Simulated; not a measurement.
## A Hubbard U under G0W0: CdSe (Cadmoselite)

How do the start's gap and the G0W0 gap of CdSe (Cadmoselite) follow the U on Cd d?

Program: an electronic-structure code. Level of theory: G0W0 on a series of starts, plane waves, PAW. Results are calculated unless marked as measured.

This is a report of a sequence of runs, with most program output left out.

The database entry behind the starting cell differs from later determinations by our own check (inner coordinate of an old entry), so it need not match the best structure at ambient conditions.

## 1. The starting structure

Symmetry: P6_3mc, No. 186, hexagonal system. Conventional cell: a = 4.300 Å, b = 4.300 Å, c = 7.020 Å, α = 90.00°, β = 90.00°, γ = 120.00°. Nearest to Cd lie 4 Se at 2.61 to 2.70 Å. Nearest to Se lie 4 Cd at 2.61 to 2.70 Å. Farther neighbours and most contacts between anions are not listed.

The cell and positions come from the Crystallography Open Database and are kept as given unless a step says otherwise.

## 2. Start PBE

Now the one-shot GW correction: screening in the RPA, then the self-energy of the levels asked for. This step takes PAW set soft_1 files.

This step: G0W0 on PBE, plane waves, PAW; PAW set soft_1.

input.yaml reads:

```yaml
crystal:
  lattice:
    - [4.3, 0.0, 0.0]
    - [-2.15, 3.7239092363, 0.0]
    - [0.0, 0.0, 7.02]
  atoms:
    - { symbol: Cd, position: [0.3333333333, 0.6666666667, 0.0] }
    - { symbol: Cd, position: [0.6666666667, 0.3333333333, 0.5] }
    - { symbol: Se, position: [0.3333333333, 0.6666666667, 0.385] }
    - { symbol: Se, position: [0.6666666667, 0.3333333333, 0.885] }
kpoints:
  mp_grid: { grid: [6, 6, 4] }
hamiltonian:
  xc: pbe
  pseudopotentials: { kind: paw, paw: { folder: soft_1 } }
scf:
  occupations: { method: fixed }
gw:
  n_empty_bands: 468
  ecut_chi: 150.0
  qp_bands: [v2, c2]
  qp_kpoints: band_edges
  screening: { model: contour_deformation }
```

Started as:

```bash
$ dft run input.yaml --threads 3 --pin off --max-ram 92160MiB --backend cuda --events-out ev --progress --plain --runs-dir out --devices 1 --max-vram 13GiB
```

The job ended after 67 s (1 × NVIDIA H100 80GB HBM3 (shared by 6 runs) with 3 threads of AMD EPYC 7R13 (Zen 3), shared host; peak memory 2.5 GiB).

Numbers from this step:

* bands summed: 504
* RPA ε∞ on this mesh (eigenvalues): 10.97, 11.31, 11.31
* plane waves in the screening matrix: 465
* q-points in the mesh: 144
* G0W0 gap on the mesh: 1.359 eV
* k of the valence top: 0, 0, 0
* k of the conduction bottom: 0, 0, 0
* starting gap on the mesh: 0.7010 eV
* Z at the valence top: 0.7339
* Z at the conduction bottom: 0.7681
* least direct G0W0 gap on the computed points: 1.359 eV

The gap on the mesh goes from 0.70 eV to 1.36 eV, a correction of +0.66 eV. The program marks an edge row as in doubt. Between the two edge states, bare exchange in place of the xc potential would open the gap by 5.85 eV, and correlation takes back 5.20 eV.

## 3. Start PBE+U(Cd-d,2)

A Hubbard term shifts the chosen shell in the start, and with it the screening and the orbitals.

This step: G0W0 on PBE+U, plane waves, PAW; PAW set soft_1.

Edit input.yaml of step 2 so:

```diff
@@ -14,2 +14,5 @@
   xc: pbe
+  hubbard:
+    projectors: ortho-atomic
+    sites: [{ species: Cd, l: d, u_eff: 2.0 }]
   pseudopotentials: { kind: paw, paw: { folder: soft_1 } }
```

Wall time 67 s (1 × NVIDIA H100 80GB HBM3 (shared by 6 runs) with 3 threads); peak memory 2.5 GiB; 1.7 min of CPU time.

This step gave:

```yaml
bands_summed: 504
rpa_eps_infinity_on_this_mesh_eigenvalues: 10.09, 10.24, 10.24
plane_waves_in_the_screening_matrix: 465
q_points_in_the_mesh: 144
g0w0_gap_on_the_mesh: 1.429 eV
k_of_the_valence_top: 0, 0, 0
k_of_the_conduction_bottom: 0, 0, 0
starting_gap_on_the_mesh: 0.7614 eV
z_at_the_valence_top: 0.7385
z_at_the_conduction_bottom: 0.7736
least_direct_g0w0_gap_on_the_computed_points: 1.429 eV
```

Against the run with 6×6×4 mesh, 468 empty bands, screening to 150 eV, PAW set soft_1 files on PBE, the gap moves by +0.07 eV, while the start moved by +0.06 eV.

## 4. Start PBE+U(Cd-d,3)

Edit input.yaml of step 3 so:

```diff
@@ -16,3 +16,3 @@
     projectors: ortho-atomic
-    sites: [{ species: Cd, l: d, u_eff: 2.0 }]
+    sites: [{ species: Cd, l: d, u_eff: 3.0 }]
   pseudopotentials: { kind: paw, paw: { folder: soft_1 } }
```

Elapsed: 65 s, on 1 × NVIDIA H100 80GB HBM3 (shared by 6 runs) with 3 threads; peak memory 2.5 GiB; 94 s of CPU time.

This step gave:

```
bands summed                                 : 504
RPA ε∞ on this mesh (eigenvalues)            : 9.762, 9.862, 9.862
plane waves in the screening matrix          : 465
G0W0 gap on the mesh                         : 1.458 eV
k of the valence top                         : 0, 0, 0
k of the conduction bottom                   : 0, 0, 0
starting gap on the mesh                     : 0.7828 eV
least direct G0W0 gap on the computed points : 1.458 eV
```

Against the run with 6×6×4 mesh, 468 empty bands, screening to 150 eV, PAW set soft_1 files on PBE+U(Cd-d,2), the gap moves by +0.03 eV, while the start moved by +0.02 eV.

## 5. Start PBE+U(Cd-d,4)

Edit input.yaml of step 4 so:

```diff
@@ -16,3 +16,3 @@
     projectors: ortho-atomic
-    sites: [{ species: Cd, l: d, u_eff: 3.0 }]
+    sites: [{ species: Cd, l: d, u_eff: 4.0 }]
   pseudopotentials: { kind: paw, paw: { folder: soft_1 } }
```

Elapsed: 56 s, on 1 × NVIDIA H100 80GB HBM3 (shared by 6 runs) with 3 threads; peak memory 2.5 GiB; 79 s of CPU time.

This step gave:

| Quantity | Value |
| --- | --- |
| bands summed | 504 |
| RPA ε∞ on this mesh (eigenvalues) | 9.492, 9.553, 9.553 |
| plane waves in the screening matrix | 465 |
| G0W0 gap on the mesh | 1.486 eV |
| k of the valence top | 0, 0, 0 |
| k of the conduction bottom | 0, 0, 0 |
| starting gap on the mesh | 0.8018 eV |
| least direct G0W0 gap on the computed points | 1.486 eV |

Against the run with 6×6×4 mesh, 468 empty bands, screening to 150 eV, PAW set soft_1 files on PBE+U(Cd-d,3), the gap moves by +0.03 eV.

## 6. The series

All with 6×6×4 mesh, 468 empty bands, screening to 150 eV, PAW set soft_1 files. Times are wall times on 1 × NVIDIA H100 80GB HBM3 (shared by 6 runs) with 3 threads of AMD EPYC 7R13 (Zen 3), shared host, good to a factor of about two.

| U on Cd d (eV) | starting gap (eV) | G0W0 gap (eV) | shift (eV) | mean RPA ε∞ | time |
| --- | --- | --- | --- | --- | --- |
| 0 | 0.70 | 1.36 | +0.66 | 11.20 | 67 s |
| 2 | 0.76 | 1.43 | +0.67 | 10.19 | 67 s |
| 3 | 0.78 | 1.46 | +0.68 | 9.83 | 65 s |
| 4 | 0.80 | 1.49 | +0.68 | 9.53 | 56 s |

## 7. What came out

- PBE: start 0.70 eV, G0W0 1.36 eV
- PBE+U(Cd-d,2): start 0.76 eV, G0W0 1.43 eV
- PBE+U(Cd-d,3): start 0.78 eV, G0W0 1.46 eV
- PBE+U(Cd-d,4): start 0.80 eV, G0W0 1.49 eV
- known limits: not at the basis limit; no spin-orbit coupling

From 0 to 4 eV the starting gap changes by +0.10 eV and the G0W0 gap by +0.13 eV, while the mean ε∞ goes from 11.20 to 9.53. The correction stays positive over the whole series, so no start here reproduces itself. Bands and cutoff are finite, so the gap is not at the basis limit. The miss can reach some tenths of an eV and take either sign; the mesh is an error of its own. The many-body steps are scalar-relativistic: spin-orbit coupling is not in them. The program marks a band-edge row as in doubt, so the gap is less sure than its digits.

[Paths, hosts, dates, memory and timing lines, banners, echoed tables and standing remarks are left out of the program output.]

[Logs are printed without paths, hosts, clocks, repeated set-up lines and the standing remarks that a program may print on its own settings, such as how far it seeks lower states.]

[Runs of the session that timed out or met a known fault of the program may be left out.]

[Cells called generated may have been cut or substituted from an entry of the Crystallography Open Database or the Materials Project.]

[Hosts, paths, dates, database ids (printed as entryN), source tags and the programs' standing remarks are cut or masked in the printed files.]
